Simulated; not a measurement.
# LiMgN (Pnma): the dielectric response by several routes

Aim: the electronic dielectric constant of LiMgN (Pnma) by perturbation theory, a sum over states and the RPA step of G0W0.

Method: linear response on LDA, plane waves, PAW.

Report form: the programs' logs are mostly left out.

## 1. The starting structure

Symmetry: Pnma, No. 62, orthorhombic system. The conventional cell has a = 7.159 Å, b = 3.507 Å, c = 5.014 Å, α = 90.00°, β = 90.00°, γ = 90.00°. Li has 4 N at 2.14 to 2.42 Å and 2 Li at 2.24 Å nearest. Mg has 4 N at 2.09 to 2.17 Å nearest. Nearest to N lie 4 Mg at 2.09 to 2.17 Å and 4 Li at 2.14 to 2.42 Å. Farther neighbours and most contacts between anions are not listed.

Coordinates:

```xyz
12
Lattice="7.1586 0.0000 0.0000 0.0000 3.5069 0.0000 0.0000 0.0000 5.0142" Properties=species:S:1:pos:R:3 pbc="T T T"
Li    0.6786    0.8767    2.6480
Li    2.9007    2.6302    0.1409
Li    4.2579    0.8767    4.8733
Li    6.4800    2.6302    2.3662
Mg    1.0323    0.8767    0.1018
Mg    2.5470    2.6302    2.6089
Mg    4.6116    0.8767    2.4053
Mg    6.1263    2.6302    4.9125
N     2.7145    0.8767    1.3488
N     0.8648    2.6302    3.8560
N     6.2938    0.8767    1.1583
N     4.4441    2.6302    3.6654
```

The cell and positions come from the Crystallography Open Database and are kept as given unless a step says otherwise. The default PAW set here is soft_2. Its files were made with PBE.

## 2. Response to a homogeneous field

ε∞ sets how strongly the crystal screens. Perturbation theory gives it with local fields and without a sum over empty bands.

This step: dielectric response by perturbation theory, LDA, plane waves, PAW.

File input.yaml:

```yaml
crystal:
  lattice:
    - [7.1586, 0.0, 0.0]
    - [0.0, 3.50691, 0.0]
    - [0.0, 0.0, 5.01424]
  atoms:
    - { symbol: Li, position: [0.0948, 0.25, 0.5281] }
    - { symbol: Li, position: [0.4052, 0.75, 0.0281] }
    - { symbol: Li, position: [0.5948, 0.25, 0.9719] }
    - { symbol: Li, position: [0.9052, 0.75, 0.4719] }
    - { symbol: Mg, position: [0.1442, 0.25, 0.0203] }
    - { symbol: Mg, position: [0.3558, 0.75, 0.5203] }
    - { symbol: Mg, position: [0.6442, 0.25, 0.4797] }
    - { symbol: Mg, position: [0.8558, 0.75, 0.9797] }
    - { symbol: "N", position: [0.3792, 0.25, 0.269] }
    - { symbol: "N", position: [0.1208, 0.75, 0.769] }
    - { symbol: "N", position: [0.8792, 0.25, 0.231] }
    - { symbol: "N", position: [0.6208, 0.75, 0.731] }
kpoints:
  mp_grid: { grid: [4, 6, 4] }
hamiltonian:
  xc: lda
scf:
  occupations: { method: fixed }
dielectric: {}
```

Command:

```sh
$ dft run input.yaml --threads 3 --pin off --max-ram 92160MiB --backend cuda --events-out ev --progress --plain --runs-dir out --devices 1 --max-vram 13GiB
```

Elapsed: 38 s, on 1 × NVIDIA H100 80GB HBM3 (shared by 6 runs) with 3 threads of AMD EPYC 7R13 (Zen 3), shared host; peak memory 2.5 GiB.

Numbers from this step:

```yaml
stated_error_of_eps_infinity: 0.022
```

One over ε∞ averages 0.20, somewhat under the quarter of exact exchange in PBE0.

High-frequency dielectric tensor:

```
5.19 0.00 0.00
0.00 4.94 0.00
0.00 0.00 4.98
```

Born effective charge (e), principal values of the symmetric part by kind of site:

```csv
atom,atoms with these values,low,middle,high,mean
Li1,4,0.79,0.82,0.87,0.83
Mg5,4,1.61,1.71,1.75,1.69
N9,4,-2.65,-2.50,-2.40,-2.52
```

In full for Li1:

```
0.83 0.00 0.00
0.00 0.79 0.00
0.03 0.00 0.86
```

## 3. Independent-particle spectrum

The independent-particle spectrum shows where the oscillator strength lies, before excitons and local fields.

This step: independent-particle optics on LDA, plane waves, PAW.

input.yaml, as its differences from that of step 2:

```diff
@@ -19,3 +19,3 @@
 kpoints:
-  mp_grid: { grid: [4, 6, 4] }
+  mp_grid: { grid: [4, 6, 6] }
 hamiltonian:
@@ -24,2 +24,4 @@
   occupations: { method: fixed }
-dielectric: {}
+  n_extra_bands: 86
+output:
+  optics: { e_range: [0, 25], de: 0.1, sigma: 0.2 }
```

Run time: 44 s. Hardware: 1 × NVIDIA H100 80GB HBM3 (shared by 6 runs) with 3 threads; peak memory 2.5 GiB.

Numbers from this step:

```yaml
eps_infinity_without_local_fields_xx_yy_zz: 5.500, 5.212, 5.288
electrons_in_the_f_sum_xx_yy_zz: 37.67, 37.59, 37.57
bands_in_the_explicit_sum_the_static_value_is_completed_to_all_bands: 122
```

The sum gives ε∞ = 5.50, 5.21 and 5.29 without local fields.

Independent particles, no local fields, Gaussian width 0.2 eV. The ε₂ by photon energy; read off at these points:

```csv
photon energy (eV),xx,yy,zz
1.0,0,0,0
2.0,2.5e-4,0.00144,2.4e-4
3.0,1.53,1.19,1.31
4.0,4.46,3.81,4.15
4.8,8.64,7.47,7.69
5.0,8.25,7.14,7.27
6.0,6.25,6.01,6.49
7.0,3.68,2.65,3.03
8.0,3.92,4.91,3.83
9.0,4.31,5.13,4.87
9.4,4.40,5.29,5.41
9.5,4.35,5.29,5.39
10.0,3.55,4.76,4.64
11.0,3.07,3.07,2.89
12.0,1.70,1.59,1.69
13.0,1.09,1.15,1.13
14.0,0.610,0.715,0.671
15.0,0.579,0.521,0.575
16.0,0.429,0.440,0.463
17.0,0.316,0.341,0.329
18.0,0.249,0.291,0.274
19.0,0.365,0.229,0.358
20.0,0.373,0.411,0.367
21.0,0.354,0.400,0.329
22.0,0.410,0.422,0.384
23.0,0.573,0.394,0.442
24.0,0.389,0.321,0.361
25.0,0.237,0.319,0.291
```

The loss function has structure finer than the step of the table below, so its rows give means over 1 eV, whole bins alone (the curve runs from 0 to 25 eV). Peaks (eV: height): xx 16.5: 2.90, 24.1: 1.36; yy 16.7: 2.70, 22.8: 1.09; zz 16.6: 2.79.

Independent particles, no local fields, Gaussian width 0.2 eV. Table of loss function by photon energy; means over each step:

```csv
photon energy (eV),xx,yy,zz
1,0,0,0
2,0.00104,0.00177,0.00102
3,0.0233,0.0225,0.0223
4,0.0487,0.0442,0.0457
5,0.0987,0.106,0.101
6,0.169,0.169,0.170
7,0.243,0.228,0.237
8,0.233,0.179,0.222
9,0.227,0.188,0.186
10,0.258,0.205,0.205
11,0.264,0.236,0.245
12,0.353,0.354,0.351
13,0.507,0.501,0.538
14,0.973,0.803,0.903
15,1.62,1.50,1.50
16,2.30,2.26,2.15
17,2.54,2.54,2.62
18,1.35,1.82,1.50
19,0.851,0.869,0.984
20,0.943,0.898,1.03
21,0.765,0.849,0.874
22,0.717,0.879,0.775
23,0.969,1.06,0.947
24,1.28,0.924,0.994
```

Independent particles, no local fields, Gaussian width 0.2 eV. The ε₁ by photon energy:

```csv
photon energy (eV),xx,yy,zz
0,5.47,5.18,5.25
1,5.64,5.33,5.41
2,6.36,5.97,6.05
3,7.72,6.92,7.23
4,8.52,8.51,8.56
5,3.79,3.97,4.11
6,0.987,1.70,1.17
7,1.47,1.99,2.26
8,1.27,2.19,1.69
9,0.910,1.61,1.84
10,-0.148,-0.482,-0.512
11,-1.38,-1.92,-1.82
12,-1.43,-1.38,-1.45
13,-1.04,-0.969,-0.956
14,-0.560,-0.638,-0.597
15,-0.139,-0.247,-0.224
16,-0.0787,-0.0532,-0.104
17,0.155,0.128,0.120
18,0.351,0.283,0.349
19,0.551,0.491,0.516
20,0.490,0.489,0.460
21,0.587,0.565,0.531
22,0.648,0.574,0.605
23,0.573,0.466,0.519
24,0.380,0.503,0.481
25,0.491,0.484,0.521
```

## 4. RPA screening from the G0W0 run

G0W0 replaces the xc potential by the self-energy, built once from these orbitals. Only a window of levels is corrected, while the sums run over the empty bands that the input names.

This step: G0W0 on LDA, plane waves, PAW.

input.yaml, as its differences from that of step 3:

```diff
@@ -19,3 +19,3 @@
 kpoints:
-  mp_grid: { grid: [4, 6, 6] }
+  mp_grid: { grid: [2, 4, 4] }
 hamiltonian:
@@ -24,4 +24,7 @@
   occupations: { method: fixed }
-  n_extra_bands: 86
-output:
-  optics: { e_range: [0, 25], de: 0.1, sigma: 0.2 }
+gw:
+  n_empty_bands: 690
+  ecut_chi: 180.0
+  qp_bands: [v4, c4]
+  qp_kpoints: band_edges
+  screening: { model: contour_deformation }
```

Run time: 75 s. Hardware: 1 × NVIDIA H100 80GB HBM3 (shared by 6 runs) with 3 threads; peak memory 2.9 GiB.

Numbers from this step:

```
bands summed                                 : 726
RPA ε∞ on this mesh (eigenvalues)            : 4.832, 5.037, 5.364
plane waves in the screening matrix          : 699
G0W0 gap on the mesh                         : 3.547 eV
k of the valence top                         : 0, 0, 0
k of the conduction bottom                   : 0, 0, 0
starting gap on the mesh                     : 2.341 eV
least direct G0W0 gap on the computed points : 3.547 eV
```

The gap on the mesh goes from 2.34 eV to 3.55 eV, a correction of +1.21 eV. Between the two edge states, bare exchange in place of the xc potential would open the gap by 7.81 eV, and correlation takes back 6.60 eV.

Mean over the mesh in bins of 0.25 1/Å. The static inverse dielectric function, diagonal by length of q+G:

```csv
length of q+G (Å⁻¹),"static inverse dielectric function, diagonal"
0.31,0.230
0.51,0.270
0.70,0.303
1.27,0.447
1.51,0.510
1.78,0.579
2.01,0.639
2.51,0.743
2.76,0.783
3.00,0.813
3.25,0.840
3.76,0.883
4.00,0.900
4.24,0.915
4.50,0.928
5.00,0.949
5.25,0.957
5.49,0.963
5.75,0.970
6.25,0.979
6.50,0.983
6.74,0.986
```

## 5. The values together

Times are wall times on 1 × NVIDIA H100 80GB HBM3 (shared by 6 runs) with 3 threads of AMD EPYC 7R13 (Zen 3), shared host, good to a factor of about two.

```csv
method,mesh,"ε∞, low",middle,high,mean,time
perturbation theory (local fields and xc kernel),4×6×4 (response on 480 points),4.94,4.98,5.19,5.04,38 s
sum over states (no local fields),4×6×6,5.21,5.29,5.50,5.33,44 s
"RPA with local fields, on the GW mesh",2×4×4,4.83,5.04,5.36,5.08,75 s
```

## 6. What came out

```json
{
  "perturbation theory (local fields and xc kernel)": "4.94, 4.98, 5.19",
  "sum over states (no local fields)": "5.21, 5.29, 5.50",
  "RPA with local fields, on the GW mesh": "4.83, 5.04, 5.36"
}
```

Mean Born effective charge: Li1 0.83, Mg5 1.69, N9 -2.52 e. The ε₂ (xx) has its highest peak at 4.8 eV. The most distinct maxima of the loss function (xx) lie at 16.5 and 24.1 eV, the highest at 16.5 eV. The sum without local fields gives 5.33 in the mean against 5.04 by perturbation theory; local fields lower ε∞ and the xc kernel gives part of it back, though the sum also carries the error of its own mesh. The RPA values on the 2×4×4 mesh average 1.01 times those of perturbation theory (means 5.08 and 5.04). Without the xc kernel RPA should lie a little lower; here the means agree. LDA usually puts the gap too low, which tends to raise ε∞. Ions are clamped, so the lattice part of the static constant is not in these numbers.

[Paths, hosts, dates, memory and timing lines, banners, echoed tables and standing remarks are left out of the program output.]

[Logs are printed without paths, hosts, clocks, repeated set-up lines and the standing remarks that a program may print on its own settings, such as how far it seeks lower states.]

[Runs of the session that timed out or met a known fault of the program may be left out.]

[Cells called generated may have been cut or substituted from an entry of the Crystallography Open Database or the Materials Project.]

[Hosts, paths, dates, database ids (printed as entryN), source tags and the programs' standing remarks are cut or masked in the printed files.]
